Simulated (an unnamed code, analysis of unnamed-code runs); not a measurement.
# NaS (P6_3/mmc), nudged elastic band: Na_i by the interstitialcy path (q = +1), part 4 of 4

Aim: the barrier of one jump in NaS (P6_3/mmc) at charge +1: Na_i by the interstitialcy path. The model is a cell of 32 host atoms with 1 Na put in; Na is the atom that moves.

unnamed code; plane-wave PAW DFT, PBEsol; nudged elastic band between two relaxed defect structures at fixed charge in a uniform background.

So far, barrier forward (eV): step 4 (nudged elastic band, charge +1, PBEsol) 0.344; step 6 (barrier from single points, PBEsol, denser k-mesh) 0.346; step 8 (barrier from single points, r2SCAN) 0.402; step 10 (barrier from single points, HSE06) 0.359.

In doubt: a hybrid run on one k-point (in some of the runs), which bears on gaps, levels and energies.

**11. Single point at the top of the path, PBEsol**

A single point at the top of the band gives the levels near the gap and the populations there.

This step: plane-wave PAW DFT, PBEsol; single point of a defect supercell on a structure of the PBEsol path.

Contents of qp1.top.probe/input.yaml:

```yaml
crystal:
  lattice:
    - [8.91764407, 0.0, 0.0]
    - [-4.45882204, 7.72290631, 0.0]
    - [0.0, 0.0, 10.06536408]
  atoms:
    - { symbol: Na, position: [0.00034122, 0.00080972, 6.942e-05] }
    - { symbol: Na, position: [0.00075327, -0.00067814, 0.50001462] }
[... 2 atom lines left out ...]
    - { symbol: S, position: [0.16402222, 0.3343358, 0.64198205] }
[... 2 atom lines left out ...]
    - { symbol: S, position: [0.17097446, 0.3292235, 0.85667193] }
    - { symbol: Na, position: [0.00169058, 0.50512943, 0.14109793] }
[... 2 atom lines left out ...]
    - { symbol: Na, position: [0.34800041, 0.67250317, 0.7413039] }
    - { symbol: S, position: [0.16435545, 0.82607728, 0.64250988] }
[... 2 atom lines left out ...]
    - { symbol: S, position: [0.16892649, 0.83769344, 0.85734987] }
[... 3 atom lines left out ...]
    - { symbol: Na, position: [0.82651756, 0.15137447, 0.74080223] }
    - { symbol: S, position: [0.67292831, 0.33586467, 0.64226031] }
    - { symbol: S, position: [0.83208776, 0.16506494, 0.14339797] }
[... 1 atom line left out ...]
    - { symbol: S, position: [0.6600763, 0.32787631, 0.85695674] }
[... 3 atom lines left out ...]
    - { symbol: Na, position: [0.8264387, 0.67295079, 0.74136006] }
[... 4 atom lines left out ...]
    - { symbol: Na, position: [-0.00025073, 0.49754536, 0.85957714] }
total_charge: 1
basis:
  ecutwfc: 420
  xc_grid: 2
hamiltonian:
  xc: pbesol
kpoints:
  mp_grid: { grid: [1, 1, 1] }
scf:
  occupations: { method: fixed }
  max_iter: 60
output:
  forces: true
  eigenvalues: true
  eigenstates: { localisation: true }
  populations: true
  write_density: true
  write_potential: true
  volumetric_format: npy
  elf: true
checkpoint:
  write: "../qp1.top.probe.run"
  compress: false
  write_wavefunctions: false
  write_every: 100000
```

On the command line:

```sh
dft run input.yaml --threads 4 --pin off --max-ram 7536MiB --backend cpu --events-out ev --progress --plain --runs-dir out
```

Numbers of over 12 decimals in the logs are rounded to 6 here.

Output:

```text
[...]
Crystal: 33 atoms, lattice volume = 693.203 Å³
Basis set: ecut = 420 eV, 13539 PW (Γ), exchange–correlation on 120×120×144 points (8 copies of the dense FFT grid, shifted against one another)
Bands: 157, of which v1, the nominal top of the filled ones, is band 124 counted from 1 (123 counted from 0)
Symmetry: 1 space group operations
[...]
k-points: 1
[...]
SCF iter   1: F=—  HF=-39277.905734 eV  |F-HF|=—  |Δ(HF+E_count)|=         —  Δρ=6.46e-3  dr2=2.72e-1  ethr=1.77e-3  ⟨swp⟩=5.0  Hψ=495  notcnv=0  defer=29
[...]
SCF iter   8: F=-39277.814918 eV  HF=-39277.814918 eV  |F-HF|=3.98e-8  |Δ(HF+E_count)|=   2.39e-6  Δρ=2.73e-6  dr2=8.00e-8  ethr=4.03e-11  ⟨swp⟩=20.0  Hψ=1463  notcnv=0
SCF 1 converged in 8 iterations: F = -39277.814918 eV  dr2 = 8.00e-8
[...]
SCF converged after 8 iterations
Free energy (F): -39277.814918 eV
[...]
[... 2 atoms left out ...]
  atom  16  S     -0.00019883    -0.00344114    -0.00358201
  [... 3 atoms left out ...]
  atom  20  Na    -0.00036311    -0.00076323     0.00188354
  [... 3 atoms left out ...]
  atom  24  S      0.00298004     0.00364391     0.00163155
  [... 3 atoms left out ...]
  atom  28  Na     0.00153362     0.00054888    -0.00009427
  [... 4 atoms left out ...]
  atom  33  Na    -0.00234252     0.00501877     0.00583863
  max |Σ_I F_I| component: 3.33e-6 eV/Å
--- Band table (eV) ---
[...]
--- Löwdin populations: 33 sites ---
  site symbol       q [e]
     0     Na      8.3246
     1     Na      8.3228
[...]
4      S      6.6011
[...]
7      S      6.6012
     8     Na      8.3105
[...]
11     Na      8.2793
    12      S      6.6018
[...]
15      S      6.6008
  [... 3 atoms left out ...]
    19     Na      8.2792
  [... 3 atoms left out ...]
    23      S      6.6010
  [... 3 atoms left out ...]
    27     Na      8.2795
  [... 4 atoms left out ...]
    32     Na      8.3103
  spilling = 0.004963 (of n_electrons = 248.000000)
[key lines of the parts left out:]
Fermi energy:    4.145280 eV
```

Wall time 4.4 s (4 threads of Intel Xeon Platinum 8259CL at 2.50GHz (Skylake/Cascade Lake), shared host); peak memory 0.74 GiB; 15 s of CPU time.

This step gave:

* free energy: -39277.8149 eV

From eigenstates.tsv, first k-point; energies on the run's zero. The participation number counts the atoms that a state is spread over, of 33; bands count from 0.

```
spin  band  energy (eV)  occupation  participation  largest share on  share
both   118        3.668        2.00           19.3               S13   0.07
both   119        4.003        2.00           15.5                S6   0.10
both   120        4.008        2.00           15.3               S32   0.10
both   121        4.072        2.00           14.6               S22   0.08
both   122        4.130        2.00           19.2               S32   0.06
both   123        4.145        2.00           19.1                S6   0.06
both   124        5.336        0.00           24.2               S16   0.05
both   125        6.356        0.00           17.1               S29   0.11
both   126        6.450        0.00           12.2               S16   0.13
both   127        6.470        0.00           12.1               S30   0.12
both   128        6.513        0.00           28.4               Na4   0.06
```

Under PBEsol at the zone centre alone, the highest filled state is spread over 19 of 33 atoms, and the lowest empty one, 1.19 eV above it, is spread over 24 of 33 atoms.

Valence electrons by atom (Löwdin), nearest atoms first, with the excess over far atoms of the same element, which can also hold differences between inequivalent host sites (the log counts sites from 0):

```
atom  distance from the centre (Å)  electrons  excess
Na33                          0.16      8.310   0.014
  S8                          2.62      6.601  -0.002
 S16                          2.63      6.601  -0.002
 S24                          2.64      6.601  -0.002
 Na9                          2.68      8.310   0.014
Na12                          2.99      8.279  -0.017
Na20                          3.00      8.279  -0.017
Na28                          3.02      8.279  -0.017
```

ELF in the ab plane at fractional z = 0.875, through the centre, with atoms of S and Na within 0.45 Å of it. It is the smooth field of the valence electrons, not physical close to the nuclei.

Ten even steps from '_' (0.01) to '@' (0.92), each cell a mean:
```
____==%%@@@@@@@@@@**..______..**@@@@@@@@@@##--____
__++%%@@@@@@@@@@@@**..____::##@@@@@@@@@@@@%%--____
==%%@@@@****@@@@@@++____::**@@@@%%##%%@@@@##::____
%%@@@@**..++@@@@%%--__..++@@@@%%----%%@@@@**..__::
@@@@@@**==%%@@@@++..__::##@@@@##==**@@@@%%--____++
@@@@@@@@@@@@@@**::____--%%@@@@@@@@@@@@%%==____..**
@@@@@@@@@@@@**::______==%%@@@@@@@@@@%%==______::**
##########++::________--##@@@@@@@@##--________..++
..____....____________..==******==::____________..
::--::____________________......__________________
++**==____::====--..______________::--==--..__..++
--++--__==##%%%%##==__________..==##%%%%##--__==++
++==..==%%@@@@@@%%**..______::**%%@@@@@@%%::..++++
==..==@@@@@@@@@@@@**..____::##@@@@@@@@@@%%::..++**
__==@@@@%%##@@@@@@**____::**@@@@%%##@@@@@@::__....
++@@@@##..==@@@@%%==__..++@@@@%%::--%%@@%%--______
%%@@@@++--%%@@@@**..__::##@@@@**--**@@@@##::____==
@@@@@@@@@@@@@@##::____==%%@@@@@@@@@@@@%%==____..**
@@@@@@@@@@@@##::______==%%@@@@@@@@@@%%==______..**
%%@@@@@@%%**::________==##@@@@@@%%##--________..++
++****++--..__________::++**##**==::____________--
........________________........__________________
________..--====--..______________..------::______
______--**%%%%%%##==__________..==##%%%%%%**::____
```
Columns run along a (8.9 Å), rows up along b (8.9 Å). Atoms in or near the plane, at fractional coordinates: S at (0.17, 0.33), S at (0.17, 0.84), S at (0.66, 0.33), S at (0.67, 0.83), Na at (0.00, 0.50).

Valence density in the ab plane at fractional z = 0.875, through the centre, with atoms of S and Na within 0.45 Å of it. It is the smooth field of the valence electrons, not physical close to the nuclei.

Values in e/Å³, 13 rows by 16 columns, each cell a mean:
```
 0  0  0  1  1  0  0  0  0  0  0  1  1  0  0  0
 0  1  1  1  1  0  0  0  0  1  1  1  1  0  0  0
 0  1  1  1  0  0  0  0  0  1  1  1  0  0  0  0
 0  1  1  0  0  0  0  0  0  1  1  0  0  0  0  0
 0  0  0  0  0  0  0  0  0  0  0  0  0  0  0  0
 4  1  0  0  0  0  0  0  0  0  0  0  0  0  0  1
11  1  0  0  0  0  0  0  0  0  0  0  0  0  0  8
 1  0  1  1  1  0  0  0  0  0  1  1  1  0  0  2
 0  1  1  1  1  0  0  0  0  1  1  1  1  0  0  0
 0  1  1  1  0  0  0  0  0  1  1  1  0  0  0  0
 0  0  0  0  0  0  0  0  0  0  0  0  0  0  0  0
 0  0  0  0  0  0  0  0  0  0  0  0  0  0  0  0
 0  0  0  0  0  0  0  0  0  0  0  0  0  0  0  0
```
Columns run along a (8.9 Å), rows up along b (8.9 Å). Atoms in or near the plane, at fractional coordinates: S at (0.17, 0.33), S at (0.17, 0.84), S at (0.66, 0.33), S at (0.67, 0.83), Na at (0.00, 0.50).

Electrostatic potential energy in the ab plane at fractional z = 0.875, through the centre, with atoms of S and Na within 0.45 Å of it. With pseudopotentials it is smooth inside the atoms' cores, unlike the true potential.

Ten even steps from '0' (-34 eV) to '9' (8 eV), each cell a mean:
```
9999988999999999998999999
9998534899999999744799999
9973002799999996100599999
9840103899999971111699999
9720017999999950004899999
9731379999999951148999999
9877899999999987799999999
9999999999999999999999999
9899999999999999999999999
7678999999999999999999998
1158999999999999999999984
0068999999999999999999850
0489998999999999999999830
5898645899999999755799842
8984002799999995101699888
9950102899999971111799999
9820006999999840104999999
9731269999999841148999999
9876799999999976799999999
9999999999999999999999999
9999999999999999999999999
9999999999999999999999999
9999999999999999999999999
9999999999999999999999999
```
Columns run along a (8.9 Å; values clipped at the 3rd and 97th percentile), rows up along b (8.9 Å). Atoms in or near the plane, at fractional coordinates: S at (0.17, 0.33), S at (0.17, 0.84), S at (0.66, 0.33), S at (0.67, 0.83), Na at (0.00, 0.50).

The distance between the highest filled and the lowest empty level goes from 1.18 eV at the start to 1.19 eV at the top.

**12. Results**

```json
{"barrier forward": "0.34 eV", "barrier backward": "0.34 eV", "end less start": "0.00 eV", "hop length": "2.15 Å", "band iterations, as the log counts them": "4", "barrier from single points, PBEsol, denser k-mesh": "0.35 eV", "barrier from single points, r2SCAN": "0.40 eV", "barrier from single points, HSE06": "0.36 eV"}
```

What this shows: The top of the band lies 0.34 eV above the start and 0.34 eV above the end. With an assumed prefactor of 1e13 per second it gives one hop a second along this one path at about 130 K; whether such hops link up through the crystal wasn't checked. At the top Na9 stands 2.62 Å from its nearest S, 0.17 Å closer than at the start. The move is shared: Na9 goes 2.15 Å and Na33, whose hop length is listed, 2.15 Å. Across functionals on this path (PBEsol 0.344, r2SCAN 0.402 and HSE06 0.359 eV) the forward values spread by 0.057 eV. The order of the top as a saddle was not checked for all atoms, so a bent path could be lower. No image-charge correction is applied; it largely cancels along a path if the charge stays localised alike. What this leaves open: periodic copies of the defect are only 8.9 Å apart.

[Logs are printed without paths, hosts, clocks, repeated set-up lines and the standing remarks that a program may print on its own settings, such as how far it seeks lower states.]

[Hosts, paths, dates, database ids (printed as entryN), source tags and the programs' standing remarks are cut or masked in the printed files.]
